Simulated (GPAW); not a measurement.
## Dielectric function and optical constants of NaF (Villiaumite)

Aim: the dielectric function of NaF (Villiaumite), and the optical constants that follow from it.

Program: GPAW 26.7.0. Level of theory: DFT, PBE, plane-wave PAW (GPAW data sets), scalar-relativistic, RPA, optical limit. Results are calculated unless marked as measured.

## Step 1: Starting point

It takes space group Fm-3m (No. 225, cubic). Conventional cell: a = 4.640 Å, b = 4.640 Å, c = 4.640 Å, α = 90.00°, β = 90.00°, γ = 90.00°. Nearest to Na lie 6 F at 2.32 Å. Nearest to F lie 6 Na at 2.32 Å. Farther neighbours and most contacts between anions are not listed.

## Step 2: Ground state

The self-consistent density comes first; it also tells whether there is a gap, which decides the occupations and the need for a Drude term.

This step: DFT, PBE, plane-wave PAW (GPAW data sets), scalar-relativistic, ground state (GPAW 26.7.0).

File gs.py:

```python
from ase import Atoms
from ase.dft.bandgap import bandgap
from gpaw import GPAW, PW, FermiDirac

atoms = Atoms(['Na', 'F'],
              cell=[[0.000000000000, 2.320000000000, 2.320000000000],
                    [2.320000000000, 0.000000000000, 2.320000000000],
                    [2.320000000000, 2.320000000000, 0.000000000000]],
              scaled_positions=[[0.000000000000, 0.000000000000, 0.000000000000],
                                [0.500000000000, 0.500000000000, 0.500000000000]],
              pbc=[True, True, True])
atoms.calc = GPAW(mode=PW(500), xc='PBE', kpts={'size': (8, 8, 8), 'gamma': True},
                  occupations=FermiDirac(0.05), maxiter=150, txt='gs.txt')
print('energy (eV)', atoms.get_potential_energy())
print('Fermi level (eV)', atoms.calc.get_fermi_level())
print('valence electrons', atoms.calc.get_number_of_electrons())
print('gap (eV)', bandgap(atoms.calc, output=None)[0])
print('direct gap (eV)', bandgap(atoms.calc, direct=True, output=None)[0])
atoms.calc.write('gs.gpw')
```

Launch:

```
> OMP_NUM_THREADS=1 python gs.py
```

Numbers of over 12 decimals in the logs are rounded to 6 here.

Log:

```text
__  _  _
 | _ |_)|_||  |
 |__||  | ||/\| - 26.7.0

Versions:
  Python: 3.12.14
  ASE:    3.29.0
  Numpy:  2.5.5
  Scipy:  1.18.1
  Libxc:  7.0.0

Input parameters:
  mode=PW(ecut=500.0),
  kpts=MonkhorstPack(size=(8, 8, 8), gamma=True),
  maxiter=150,
  occupations=Occupations(name='fermi-dirac', width=0.05, fixmagmom=False),
  xc=XC(name='PBE')

Diagonalizing LCAO Hamiltonian
Converting LCAO to pw mode

               F

       Na

Atoms  # Å, Bohr magnetons
|   | symbol |        x |        y |        z |    initial magnetic moments |
| 0 |     Na | 0.000000 | 0.000000 | 0.000000 | ( 0.0000,  0.0000,  0.0000) |
| 1 |      F | 2.320000 | 2.320000 | 2.320000 | ( 0.0000,  0.0000,  0.0000) |

Unit cell  # Å
| periodic |        x |        y |        z |  lengths |    angles |
|      yes | 0.000000 | 2.320000 | 2.320000 | 3.280975 | 60.000000 |
|      yes | 2.320000 | 0.000000 | 2.320000 | 3.280975 | 60.000000 |
|      yes | 2.320000 | 2.320000 | 0.000000 | 3.280975 | 60.000000 |

Number of symmetries: 48
Symmetry operations  # r_c * U_cc + t_c -> r_c
|    | kind |            matrix            |
|  0 |  σ   |  1, 0, 0,  1, 0,-1,  1,-1, 0 |
|  1 |  C2  |  1, 0, 0,  1,-1, 0,  1, 0,-1 |
|  2 |  E   |  1, 0, 0,  0, 1, 0,  0, 0, 1 |
|  3 |  σ   |  1, 0, 0,  0, 0, 1,  0, 1, 0 |
|  4 |  C4  |  1, 0,-1,  1, 0, 0,  1,-1, 0 |
|  5 |  S6  |  1, 0,-1,  1,-1, 0,  1, 0, 0 |
|  6 |  σ   |  1, 0,-1,  0, 1,-1,  0, 0,-1 |
|  7 |  C3  |  1, 0,-1,  0, 0,-1,  0, 1,-1 |
|  8 |  S6  |  1,-1, 0,  1, 0, 0,  1, 0,-1 |
|  9 |  C4  |  1,-1, 0,  1, 0,-1,  1, 0, 0 |
| 10 |  C3  |  1,-1, 0,  0,-1, 1,  0,-1, 0 |
| 11 |  σ   |  1,-1, 0,  0,-1, 0,  0,-1, 1 |
| 12 |  σ   |  0, 1, 0,  1, 0, 0,  0, 0, 1 |
| 13 |  C4  |  0, 1, 0,  0, 1,-1, -1, 1, 0 |
| 14 |  C3  |  0, 1, 0,  0, 0, 1,  1, 0, 0 |
| 15 |  S6  |  0, 1, 0, -1, 1, 0,  0, 1,-1 |
| 16 |  C2  |  0, 1,-1,  1, 0,-1,  0, 0,-1 |
| 17 |  σ   |  0, 1,-1,  0, 1, 0, -1, 1, 0 |
| 18 |  S4  |  0, 1,-1,  0, 0,-1,  1, 0,-1 |
| 19 |  C4  |  0, 1,-1, -1, 1, 0,  0, 1, 0 |
| 20 |  C3  |  0, 0, 1,  1, 0, 0,  0, 1, 0 |
| 21 |  σ   |  0, 0, 1,  0, 1, 0,  1, 0, 0 |
| 22 |  S6  |  0, 0, 1,  0,-1, 1, -1, 0, 1 |
| 23 |  C4  |  0, 0, 1, -1, 0, 1,  0,-1, 1 |
| 24 |  S4  |  0, 0,-1,  1, 0,-1,  0, 1,-1 |
| 25 |  C3  |  0, 0,-1,  0, 1,-1,  1, 0,-1 |
| 26 |  C2  |  0, 0,-1,  0,-1, 0, -1, 0, 0 |
| 27 |  S6  |  0, 0,-1, -1, 0, 0,  0,-1, 0 |
| 28 |  S4  |  0,-1, 1,  1,-1, 0,  0,-1, 0 |
| 29 |  C4  |  0,-1, 1,  0, 0, 1, -1, 0, 1 |
| 30 |  C2  |  0,-1, 1,  0,-1, 0,  1,-1, 0 |
| 31 |  σ   |  0,-1, 1, -1, 0, 1,  0, 0, 1 |
| 32 |  C3  |  0,-1, 0,  1,-1, 0,  0,-1, 1 |
| 33 |  S6  |  0,-1, 0,  0, 0,-1, -1, 0, 0 |
| 34 |  S4  |  0,-1, 0,  0,-1, 1,  1,-1, 0 |
| 35 |  C2  |  0,-1, 0, -1, 0, 0,  0, 0,-1 |
| 36 |  C2  | -1, 1, 0,  0, 1, 0,  0, 1,-1 |
| 37 |  S6  | -1, 1, 0,  0, 1,-1,  0, 1, 0 |
| 38 |  S4  | -1, 1, 0, -1, 0, 1, -1, 0, 0 |
| 39 |  C3  | -1, 1, 0, -1, 0, 0, -1, 0, 1 |
| 40 |  S6  | -1, 0, 1,  0, 0, 1,  0,-1, 1 |
| 41 |  C2  | -1, 0, 1,  0,-1, 1,  0, 0, 1 |
| 42 |  C3  | -1, 0, 1, -1, 1, 0, -1, 0, 0 |
| 43 |  S4  | -1, 0, 1, -1, 0, 0, -1, 1, 0 |
| 44 |  C2  | -1, 0, 0,  0, 0,-1,  0,-1, 0 |
| 45 |  i   | -1, 0, 0,  0,-1, 0,  0, 0,-1 |
| 46 |  σ   | -1, 0, 0, -1, 1, 0, -1, 0, 1 |
| 47 |  C2  | -1, 0, 0, -1, 0, 1, -1, 1, 0 |

BZ-sampling:
  Number of BZ points: 512
  Number of IBZ points: 29

  Monkhorst-Pack size: [8, 8, 8]
  Monkhorst-Pack shift: [0.0625, 0.0625, 0.0625]

K-points  # in reciprocal-cell coordinates
|     |                                coordinates |     weight |
|   0 | (  0.00000000,   0.00000000,   0.00000000) | 0.00195312 |
|   1 | (  0.12500000,   0.12500000,   0.00000000) | 0.01171875 |
|   2 | (  0.12500000,   0.12500000,   0.12500000) | 0.01562500 |
|   3 | (  0.25000000,   0.12500000,   0.12500000) | 0.02343750 |
|   4 | (  0.25000000,   0.25000000,   0.00000000) | 0.01171875 |
|   5 | (  0.25000000,   0.25000000,   0.12500000) | 0.04687500 |
|   6 | (  0.25000000,   0.25000000,   0.25000000) | 0.01562500 |
|   7 | (  0.37500000,   0.25000000,  -0.37500000) | 0.04687500 |
|   8 | (  0.37500000,   0.25000000,   0.12500000) | 0.04687500 |
|   9 | (  0.37500000,   0.25000000,   0.25000000) | 0.04687500 |
| ... |                                            |            |
|  28 | (  0.50000000,   0.50000000,   0.50000000) | 0.00781250 |

Plane wave coefficients: 648
Cutoff: 500.0 eV

Spin-components: 1 (collinear spins)
Bands:           11
Projectors:      10
Spin-degeneracy: 2
Datatype:        complex128

Parallelization:
  kpt:    1
  domain: 1
  band:   1

Density:
  Valence electrons: 14.0
  Components: 1
  Grid points: [18 18 18]
  Charge: 0.0  # |e|

Potential:
  Grid points: [18 18 18]

species:
  Na:
    name:    Sodium
    id:
    Z:       11.0
    valence: 7
    core:    4
    charge:  0.0  # [|e|]
    compensation charges:
      type: gauss
      rc: 0.37  # [Å]
      lmax: 2
    cutoffs:
      filter: 2.17  # [Å]
      core: 2.59  # [Å]
    projectors
    | kind |    occ | energy [eV] | rcut [Å] |
    |   3s |  1.000 |      -2.744 |    1.201 |
    |   2p |  6.000 |     -28.672 |    1.217 |
    |   3p |  0.000 |      -0.743 |    1.217 |
    |    s |        |      24.468 |    1.201 |
    |    d |        |       0.000 |    1.238 |

    Using partial waves for Na as LCAO basis

  F:
    name:    Fluorine
    id:
    Z:       9.0
    valence: 7
    core:    2
    charge:  0.0  # [|e|]
    compensation charges:
      type: gauss
      rc: 0.20  # [Å]
      lmax: 2
    cutoffs:
      filter: 1.14  # [Å]
      core: 0.74  # [Å]
    projectors
    | kind |    occ | energy [eV] | rcut [Å] |
    |   2s |  2.000 |     -29.898 |    0.635 |
    |   2p |  5.000 |     -11.110 |    0.635 |
    |    s |        |      -2.687 |    0.635 |
    |    p |        |      16.102 |    0.635 |
    |    d |        |       0.000 |    0.635 |

    Using partial waves for F as LCAO basis

Reference energy: -7132.691283  # eV

eigensolver:
  PPCG
  Converge bands: occupied
  niter=2

density mixing:
  MSR1-Mixer
  Pratt-step length: 0.05
  Maximum mixing coefficient: 0.75
  Old densities: 10
  SVD Regularization: 0.005
  Good broyden scale: 1.0
  Trust region scale: 1.0
  Backstep threshold: 4.0
  History deletion threshold: 6.0
  Fourier metric: weight=20.0, sigma=0.015

occupation numbers:
  Fermi-Dirac:
    width: 0.0500  # eV

poisson solver:
  ecut: 4000.0  # eV

xc functional:
  name: PBE with 2 nearest neighbor stencil

convergence criteria:
- Maximum [total energy] change in last 3 cyles: 0.0005 eV / valence electron
- Maximum integral of absolute [dens]ity change: 0.0001 electrons / valence electron
- Maximum integral of absolute [eigenst]ate change: 4e-08 eV^2 / valence electron
maximum number of iterations: 150

SCF iterations
|iter     |      energy | eigst |  dens |
|iter:   1||   -8.844086 | -0.62 |       |
|iter:   2||   -8.726269 | -2.56 | -1.17 |
|iter:   3||   -8.401416 | -1.14 | -1.21 |
|iter:   4||   -8.405935 | -3.55 | -1.60 |
|iter:   5||   -8.410975 | -3.30 | -1.89 |
|iter:   6||   -8.411069c| -5.20 | -2.94 |
|iter:   7||   -8.411098c| -5.87 | -3.30 |
|iter:   8||   -8.411097c| -7.31 | -4.19c|
|iter:   9||   -8.411097c| -7.73c| -5.00c|

Converged in 9 steps
SCF loop duration: 4.621 s (0.513 s/step)
Energy contributions relative to reference atoms: (reference = -7132.691283)

Energy contributions:
  Kinetic:          11.615496
  Coulomb:         -10.833039
  Zero:              0.195083
  External:          0.000000
  Xc:               -9.388638
  Entropy:          -0.000000
  Spinorbit:         0.000000
  ----------------------------
  Free energy:      -8.411097
  Extrapolated:     -8.411097

dipole moment: (-4.317916, -4.317916, -4.317916)  # |e|*Ang

Fermi level: 0.148
Eigenvalues  # (at kpt = [0.000, 0.000, 0.000])
| band index |      eig [eV] | occ [0-2] |
|          0 |       -20.942 |     2.000 |
|          1 |       -20.670 |     2.000 |
|          2 |       -20.670 |     2.000 |
|          3 |       -20.670 |     2.000 |
|          4 |        -1.750 |     2.000 |
|          5 |        -1.750 |     2.000 |
|          6 |        -1.750 |     2.000 |
|          7 |         4.549 |     0.000 |
|          8 |        20.098 |     0.000 |
|          9 |        25.481 |     0.000 |
|         10 |        25.481 |     0.000 |

Gap: 6.299 eV
Transition (v -> c):
  (s=0, k=0, n=6, [0.00, 0.00, 0.00]) -> (s=0, k=0, n=7, [0.00, 0.00, 0.00])
No difference between direct/indirect transitions

--- standard output ---
energy (eV) -8.411097
Fermi level (eV) 0.147876
valence electrons 14.0
gap (eV) 6.299381
direct gap (eV) 6.299381
```

The job ended after 6.3 s (1 thread of Arm Neoverse V1, shared host; peak memory 0.13 GiB).

Numbers from this step:

* energy: -8.411 eV
* Fermi energy: 0.1479 eV
* gap on the k-mesh: 6.299 eV
* direct gap on the mesh: 6.299 eV
* electrons: 14

There is a gap, 6.30 eV on this mesh (points off the mesh can give less), so no carriers' term is needed.

## Step 3: Bands for the response

The response needs many more empty bands than the density does.

This step: DFT, PBE, plane-wave PAW (GPAW data sets), scalar-relativistic, bands at fixed density (GPAW 26.7.0).

File nscf.py:

```python
from ase.dft.bandgap import bandgap
from gpaw import GPAW, FermiDirac

calc = GPAW('gs.gpw').fixed_density(kpts={'size': (13, 13, 13), 'gamma': True}, nbands=28, convergence={'bands': 22},
                                    occupations=FermiDirac(0.001), txt='nscf.txt')
print('gap (eV)', bandgap(calc, output=None)[0])
print('direct gap (eV)', bandgap(calc, direct=True, output=None)[0])
print('top band over the Fermi level (eV)', min(calc.get_eigenvalues(kpt=k)[21] for k in range(len(calc.get_ibz_k_points()))) - calc.get_fermi_level())
calc.write('full.gpw', mode='all')
```

Launch:

```
> OMP_NUM_THREADS=1 python nscf.py
```

Log:

```text
Diagonalizing LCAO Hamiltonian
Converting LCAO to pw mode
convergence criteria:
- Maximum integral of absolute [eigenst]ate change: 4e-08 eV^2 / valence electron
maximum number of iterations: 150

SCF iterations
|iter     |      energy | eigst |  dens |
|iter:   1||             | +3.04 |       |
|iter:   2||             | +1.24 |       |
|iter:   3||             | -1.24 |       |
|iter:   4||             | -2.93 |       |
|iter:   5||             | -4.86 |       |
|iter:   6||             | -6.34 |       |
|iter:   7||             | -7.38 |       |
|iter:   8||             | -8.24c|       |
SCF steps: 8
  __  _  _
 | _ |_)|_||  |
 |__||  | ||/\| - 26.7.0

Versions:
  Python: 3.12.14
  ASE:    3.29.0
  Numpy:  2.5.5
  Scipy:  1.18.1
  Libxc:  7.0.0

Input parameters:
  mode=PW(ecut=500.0),
  convergence={'bands': 22},
  gpts=array([18, 18, 18]),
  kpts=MonkhorstPack(size=(13, 13, 13), gamma=True),
  maxiter=150,
  nbands=28,
  occupations=Occupations(name='fermi-dirac', width=0.001, fixmagmom=False),
  parallel={},
  xc=XC(name='PBE')

--- standard output ---
gap (eV) 6.299381
direct gap (eV) 6.299381
top band over the Fermi level (eV) 37.874385
```

The job ended after 27 s (1 thread; peak memory 0.16 GiB).

## Step 4: Dielectric function, RPA

Transitions between filled and empty bands, summed over the zone, give the optical response, so mesh, band count and broadening shape it.

The induced potential is part of this response.

This step: DFT, PBE, plane-wave PAW (GPAW data sets), scalar-relativistic, RPA, optical limit (GPAW 26.7.0).

File df.py:

```python
from gpaw.response.df import DielectricFunction

df = DielectricFunction('full.gpw', frequencies={'type': 'nonlinear', 'domega0': 0.03, 'omega2': 8},
                        ecut=50,
                        eta=0.15,
                        nbands=22,
                        txt='df.txt')
for direction in ['x']:
    df.get_dielectric_function(xc='RPA', direction=direction, filename=f'df_{direction}.csv')
```

Launch:

```
> OMP_NUM_THREADS=1 python df.py
```

Log:

```text
Using integrator: PointIntegrator
NonLinearFrequencyDescriptor(from 0.000 to 68.379 eV, 503 points)
Nonperiodic BCs:  [False False False]
Using integrator: PointIntegrator
NonLinearFrequencyDescriptor(from 0.000 to 68.379 eV, 503 points)
Nonperiodic BCs:  [False False False]

Calculating chi0 body with:
    Ground state adapter containing:
    Number of spins: 1
    Number of kpoints: 2197
    Number of irreducible kpoints: 84
    Number of completely occupied states: 7
    Number of partially occupied states: 7

    Linear response parametrization:
    q_c: [0.0, 0.0, 0.0]
    Number of frequency points: 503
    Planewave cutoff: 50.0
    Number of bands: 22
    Number of planewaves: 15
    Broadening (eta): 0.15

Integrating chi0 body.

Symmetries of q_c:
    Direct symmetries (Uq -> q): 48
    Indirect symmetries (TUq -> q): 0
In total 48 allowed symmetries.

84 groups of equivalent kpoints. 96.176604% reduction.

Integral kind: spectral function

Calculating chi0 optical extensions with:
    Ground state adapter containing:
    Number of spins: 1
    Number of kpoints: 2197
    Number of irreducible kpoints: 84
    Number of completely occupied states: 7
    Number of partially occupied states: 7

    Linear response parametrization:
    Number of frequency points: 503
    Planewave cutoff: 50.0
    Number of bands: 22
    Number of planewaves: 15
    Broadening (eta): 0.15
Integrating chi0 head and wings.

Symmetries of q_c:
    Direct symmetries (Uq -> q): 48
    Indirect symmetries (TUq -> q): 0
In total 48 allowed symmetries.

84 groups of equivalent kpoints. 96.176604% reduction.

Integral kind: spectral function wings
```

Run time: 6 s. Hardware: 1 thread; peak memory 0.2 GiB.

Numbers from this step:

```
electronic dielectric constant ε∞, mean over x, y and z (by symmetry where fewer were run) : 1.760
```

Some rows of df_x.csv (energy; Re and Im without local fields; Re and Im with them):

```text
0.000000, 1.821976, -0.000000, 1.760479, -0.000000
0.429336, 1.822962, 0.000691, 1.761392, 0.000640
0.878195, 1.826129, 0.001432, 1.764322, 0.001326
1.347938, 1.831877, 0.002252, 1.769645, 0.002086
1.840057, 1.840766, 0.003190, 1.777882, 0.002958
2.356191, 1.853602, 0.004309, 1.789791, 0.004000
2.898142, 1.871591, 0.005712, 1.806509, 0.005314
3.467895, 1.896638, 0.007586, 1.829842, 0.007078
4.067647, 1.932006, 0.010320, 1.862905, 0.009668
4.699832, 1.984030, 0.014871, 1.911785, 0.014017
5.367152, 2.068006, 0.024588, 1.991307, 0.023404
6.072622, 2.243780, 0.068855, 2.160044, 0.066794
6.819608, 2.341766, 0.374270, 2.248459, 0.367000
7.611886, 2.235634, 0.683365, 2.133641, 0.665082
8.453705, 2.220474, 0.773169, 2.105879, 0.741922
9.349861, 2.139014, 0.811158, 2.011549, 0.764157
10.305790, 2.005528, 0.862559, 1.870221, 0.791731
11.327680, 1.645515, 1.089765, 1.541647, 0.977863
12.422601, 1.620245, 0.754205, 1.494692, 0.646545
13.598673, 2.224957, 1.381829, 2.042791, 0.988754
```

[end of part 1 of 2]

[Machine, clock and banner lines and Python warnings are left out of the logs.]

[Logs are printed without paths, hosts, clocks, repeated set-up lines and the standing remarks that a program may print on its own settings, such as how far it seeks lower states.]

[Hosts, paths, dates, database ids (printed as entryN), source tags and the programs' standing remarks are cut or masked in the printed files.]
